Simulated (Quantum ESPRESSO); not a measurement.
```json
{"subject": "RbCdF3 (Pm-3m): cell and dielectric tensors by ph.x", "lattice_ang": [[4.4115, 0.0, 0.0], [0.0, 4.4115, 0.0], [0.0, 0.0, 4.4115]], "atoms": [["Rb", 0.0, 0.0, 0.0], ["Cd", 0.5, 0.5, 0.5], ["F", 0.0, 0.5, 0.5], ["F", 0.5, 0.0, 0.5], ["F", 0.5, 0.5, 0.0]], "method": "Quantum ESPRESSO plane-wave DFT, PBEsol, GBRV 1.5 PBEsol potentials; DFPT dielectric tensors, Born charges and zone-centre modes of the host (and 1 further level or step)", "program": "Quantum ESPRESSO 7.5", "settings_of_one_run": "pp set GBRV 1.5 PBEsol, k points 6x6x6 Gamma-centred, cutoff 544.228 eV, 25 bands, valence F: 7.0, Rb: 9.0, Cd: 12.0 e, potential kinds F: us, Rb: us, Cd: us, cell from relaxed with Quantum ESPRESSO at this level in an earlier run", "cost": "2 runs, 8.9 min in all on 4 MPI ranks of Intel Xeon Platinum 8259CL at 2.50GHz (Skylake/Cascade Lake), shared host (the runs of this entry)", "results": {"electronic_dielectric_constant_mean": "2.47", "static_dielectric_constant_mean": "17.82", "lowest_optical_mode": "55 cm⁻¹", "highest_optical_mode_without_the_long_range_field": "415 cm⁻¹"}}
```

[Logs are printed without paths, hosts, clocks, repeated set-up lines and the standing remarks that a program may print on its own settings, such as how far it seeks lower states.]

[Hosts, paths, dates, database ids (printed as entryN), source tags and the programs' standing remarks are cut or masked in the printed files.]
